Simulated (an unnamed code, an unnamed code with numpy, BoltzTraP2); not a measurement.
## Cs3Bi: Seebeck coefficient, 300 K against p-type doping, fitted and tested on a withheld row

System: Cs3Bi, 3 Cs and 1 Bi in the cell, space group Fm-3m. Cell as run: a = 6.494, b = 6.494, c = 6.494 Å, angles 60.0, 60.0, 60.0°, 4 atoms. From the study “Cs3Bi: band edges, effective masses and transport”.

Method: DFT PBEsol, scalar-relativistic, plane waves, PAW (unnamed code). Settings shared by all rows: cutoff 420 eV. Semilocal functionals usually give gaps that are too small, and light masses that are too light along with them. Spin–orbit coupling is left out, which can shift and split bands of the heavier elements.

Boltzmann transport in rigid bands with a constant relaxation time, without phonon drag. Mean of the diagonal.

The table, with one value held back:

```csv
p-type doping (cm⁻³),"Seebeck coefficient, 300 K (μV/K)"
1.000e17,785.4
1.000e18,621.0
3.000e18,526.8
1.000e19,?
3.000e19,330.7
1.000e20,232.5
3.000e20,151.7
1.000e21,83.5
```

Q: What Seebeck coefficient, 300 K should the row at p-type doping = 1.000e19 cm⁻³ hold? Fit a suitable law to the other rows.

**Law.** For a non-degenerate semiconductor the Seebeck coefficient moves by (k/e) ln 10 = 198 μV/K for each decade of carriers, a straight line in log10 n. Only rows with |S| over 200 μV/K (a picked bound, near the onset of degeneracy) and past any maximum of |S| are used. In symbols, S = c0 + c1 log10 n, with Seebeck coefficient, 300 K in μV/K.

**Fit.** Least squares on 5 rows: the means are 18.5908 for log10 n and 499.28 for the value; the sums about the means are Sxx = 5.66383 and Sxy = -1055.55. So c1 = Sxy/Sxx = -186.366 and c0 = 499.28 − c1 × 18.5908 = 3963.97.

```csv
p-type doping (cm⁻³),log10 n,computed,fit,computed − fit
1.000e17,17,785.4,795.75,-10.35
1.000e18,18,621.0,609.38,11.62
3.000e18,18.477,526.8,520.49,6.31
3.000e19,19.477,330.7,334.12,-3.42
1.000e20,20,232.5,236.65,-4.15
```

The slope is -186 μV/K a decade, 94 % of the non-degenerate 198.

**Prediction.** At p-type doping = 1.000e19 cm⁻³, log10 n = 19, so the law predicts 423.02 μV/K. The computed value is 423.7 μV/K, 0.68 above the prediction (0.2 % of it). The row lies between fitted rows, so this is an interpolation. The miss is smaller than the rms residual of the fit, 7.88.

Measured cost of this study's runs, whether or not they are used above (unnamed code, PBEsol, Cs3Bi, 4 atoms, cutoff 420 eV), all on 2 threads of Arm Neoverse V2, shared host:

| run | k-mesh | dense mesh | runs | wall time |
| --- | --- | --- | --- | --- |
| SCF | 4×4×4 | – | 1 | 1.8 s |
| cell relaxation | 8×8×8 | – | 2 | 8.9 to 20 s each |
| SCF, dense-mesh levels and bands, from a saved state | 8×8×8 | 12×12×12 | 1 | 13 s |
| SCF and states at listed k-points, from a saved state | 8×8×8 | – | 1 | 21 s |

[Launcher and loader lines and one remark on files are left out of these logs.]

[Logs are printed without paths, hosts, clocks, repeated set-up lines and the standing remarks that a program may print on its own settings, such as how far it seeks lower states.]

[Hosts, paths, dates, database ids (printed as entryN), source tags and the programs' standing remarks are cut or masked in the printed files.]
